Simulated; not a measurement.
# Zero-point energy, heat capacity and entropy of copper at 150 K from the phonons of a 2×2×2 mesh

A supercell of eight primitive cells is a cheap way to get copper's phonons away from the zone centre. Before paying for a larger one, I want to know what these few frequencies are worth for the thermal quantities that enter a phase diagram or a cryogenic heat load. The sums are short enough to do by hand, and they also check the output of the full phonon calculation.

## One mode

I take the crystal as harmonic, so each mode is an independent oscillator with levels $(m+\tfrac12)\hbar\omega$. With $x=\hbar\omega/k_BT$, the partition function is a geometric series:

$$z=\sum_{m=0}^{\infty}e^{-(m+1/2)x}=\frac{e^{-x/2}}{1-e^{-x}} .$$

The free energy $f=-k_BT\ln z$ and the energy $u=-\partial\ln z/\partial(1/k_BT)$ follow:

$$f=k_BT\left[\frac{x}{2}+\ln(1-e^{-x})\right],\qquad u=\hbar\omega\left[\frac12+\frac{1}{e^{x}-1}\right].$$

At $T=0$ only $\hbar\omega/2$ is left of $u$. Differentiating $u$ at fixed frequency, and forming $s=(u-f)/T$, gives

$$c=k_B\frac{x^2e^x}{(e^x-1)^2},\qquad s=k_B\left[\frac{x}{e^x-1}-\ln(1-e^{-x})\right].$$

For small $x$ these become $c\approx k_B(1-x^2/12)$ and $s\approx k_B(1-\ln x)$.

## From the zone to eight points

Per primitive cell of volume $\Omega$, any of these functions, $a(\omega)$, is averaged over the Brillouin zone and summed over the branches $j$. I replace the integral by a mesh:

$$A=\frac{\Omega}{(2\pi)^3}\int d^3q\sum_j a(\omega_{\mathbf qj})\;\approx\;\frac18\sum_{\mathbf q}w_{\mathbf q}\sum_j a(\omega_{\mathbf qj}).$$

A wave fits the doubled cell if $e^{i\mathbf q\cdot2\mathbf a_i}=1$ for each lattice vector, so each component of $\mathbf q$ is 0 or ½ of a reciprocal lattice vector. Symmetry sorts the eight points into Γ (weight $w=1$), L ($w=4$) and X ($w=3$). Each point now speaks for an eighth of the zone.

| quantity | symbol | value | unit | origin |
| --- | --- | --- | --- | --- |
| temperature | $T$ | 150 | K | chosen condition |
| atoms in the cell | $n$ | 1 | – | from the cell |

Constants: 0.12398 meV per cm⁻¹; $R$ = 8.3145 J/(mol K).

The frequencies are computed, by linear response. The starting structure came from the Crystallography Open Database.

The runs behind the computed values (settings):

| task | program | k mesh | q mesh or supercell | cutoff | occupations | volume an atom (Å³) | gap on the mesh (eV) |
| --- | --- | --- | --- | --- | --- | --- | --- |
| phonons by linear response | unnamed code | 24×24×24 | 4×4×4 | 420 eV | methfessel-paxton 0.2 eV | 11.305 | none |

Computed frequencies (cm⁻¹) at the irreducible points of the 2×2×2 mesh; q in units of the reciprocal lattice vectors; no macroscopic field at q = 0, where the three acoustic modes are set to zero (computed: unnamed code, DFT PBE+D3(BJ), scalar-relativistic, plane waves, PAW; PAW set soft_1):

| q | points in the star | mode 1 | mode 2 | mode 3 |
| --- | --- | --- | --- | --- |
| (0, 0, 0) | 1 | 0 | 0 | 0 |
| (0, 0, 0.5) | 4 | 123.7 | 123.7 | 275.4 |
| (0, 0.5, 0.5) | 3 | 186.6 | 186.6 | 269.6 |

With $x=1.4388\,\tilde\nu/T$ ($\tilde\nu$ in cm⁻¹, $T$ in K), I evaluate $c$ and $s$ for each mode and add the three modes at each point.

Sums over the modes of non-zero frequency at each point, with x = 1.4388 ν̃/T (arithmetic):

| points in the star | Σ ν̃ (cm⁻¹) | Σ C/k_B | Σ S/k_B |
| --- | --- | --- | --- |
| 1 | 0 | 0 | 0 |
| 4 | 522.9 | 2.357 | 2.048 |
| 3 | 642.8 | 2.131 | 1.372 |

The printed frequencies at L add to 522.8 cm⁻¹, a last-digit rounding difference from the tabulated sum, which I use below.

## The sums

**Zero-point energy.** The modes at Γ have zero frequency and add nothing, although their eighth of the zone contains real waves of finite frequency. I accept this, expecting a low result:

$$Z=\frac{0.5\times0.12398\times(4\times522.9+3\times642.8)}{8}=31.15\ \text{meV per atom}.$$

**Heat capacity.** Without the modes at Γ,

$$C'=\frac{8.3145\times(4\times2.357+3\times2.131)}{8}=16.44\ \text{J/(mol K)}.$$

Dropping them is wrong even in the classical limit, where every mode must count. Since $c\to k_B$ as $x\to0$, I give each of the three its classical value:

$$C_V=16.44+\frac{3\times8.3145}{8}=19.56\ \text{J/(mol K)}.$$

**Entropy.** Here the limit is no help, because $-\ln x$ diverges at Γ. The divergence belongs to the sampling point and not to the crystal: $\int q^2\ln q\,dq$ is finite at the origin. I leave the three modes out and scale the other 21 up to 24, which assigns the region round Γ the mean entropy of the boundary modes:

$$S=\frac{8.3145\times(4\times2.048+3\times1.372)}{8}\times\frac{24}{21}=14.62\ \text{J/(mol K)}.$$

## Against the dense mesh

| quantity | model | reference value | unit | model less reference |
| --- | --- | --- | --- | --- |
| zero-point energy, against the sum over a dense mesh interpolated from the 4×4×4 mesh | 31.15 | 33.63 (a) | meV | −2.5 (−7.4 %) |
| heat capacity without the zero-frequency modes, against the sum over a dense mesh interpolated from the 4×4×4 mesh | 16.44 | 19.34 (a) | J/(mol K) | −2.90 (−15.0 %) |
| heat capacity with them, against the sum over a dense mesh interpolated from the 4×4×4 mesh | 19.56 | 19.34 (a) | J/(mol K) | +0.22 (+1.1 %) |
| entropy, against the sum over a dense mesh interpolated from the 4×4×4 mesh | 14.62 | 15.62 (a) | J/(mol K) | −1.0 (−6.4 %) |

(a) Full calculation: unnamed code, DFT PBE+D3(BJ), scalar-relativistic, plane waves, PAW; PAW set soft_1.

The reference is a harmonic sum over frequencies interpolated from a 4×4×4 mesh at the same level of theory. The comparison therefore tests the sampling, not whether the frequencies are those of real copper.

To size the error from Γ, I treat its share of the zone as a sphere reaching halfway to the boundary. For planes of mass $M$ a distance $d$ apart, joined by springs $K$, $M\omega^2=2K(1-\cos qd)=4K\sin^2(qd/2)$, so halfway out the frequency is about 0.7 of its boundary value. The mean of $q$ over a sphere is ¾ of its radius. Waves in this region thus have roughly half the boundary frequencies, or about 100 cm⁻¹.

- **Zero-point energy:** a boundary point contributes about 4.5 meV on average, so the region round Γ should supply a little over 2 meV. That accounts for most of the 2.5 meV deficit. Scaling up as for the entropy would add a seventh and turn the deficit into an excess of similar size.
- **Heat capacity:** at 100 cm⁻¹ and 150 K, $x$ is about 1 and a mode holds roughly 0.9 $k_B$. Counting it as classical adds about 0.3 J/(mol K) too much, close to the excess found. The good result comes from the weak dependence of $c$ on frequency at this temperature.
- **Entropy:** since $T\,ds/dT=c$ and $x\propto1/T$, $ds/d\ln x=-c$. Halving the frequency of three modes in 24 should therefore raise $S$ by somewhat under 2 J/(mol K). The sign agrees with the deficit, but the size is too large, so something offsets part of it. The full calculation shows what does: the two lower modes at L lie, on average, below those at most of the neighbouring points of the 4×4×4 mesh, so L overstates the entropy of the half of the zone it stands for.

## Rule of thumb

For a simple metal with one atom in the cell, a 2×2×2 mesh gives the heat capacity to about a percent if the three modes at Γ are counted as $k_B$ each, and the zero-point energy and entropy to somewhat under ten percent, both low when treated as here. For the heat capacity and the entropy this holds only while the long waves round Γ have $\hbar\omega$ no larger than about $k_BT$. On cooling, the heat capacity estimate sticks at $3R/8$ instead of going to zero. One metal at one temperature supports no more than that, and a crystal with a soft branch between the mesh points could break the rule at any temperature.

Measured cost of this study's runs, whether or not they are used above (PBE+D3(BJ), Cu, 1 atom, k-mesh 24×24×24, cutoff 420 eV), all on 4 threads of Arm Neoverse V2, shared host:

| run | q-mesh | runs | wall time |
| --- | --- | --- | --- |
| cell relaxation | – | 2 | 3.4 to 5.7 s each |
| DFPT phonons | 4×4×4 | 1 | 4.9 min |
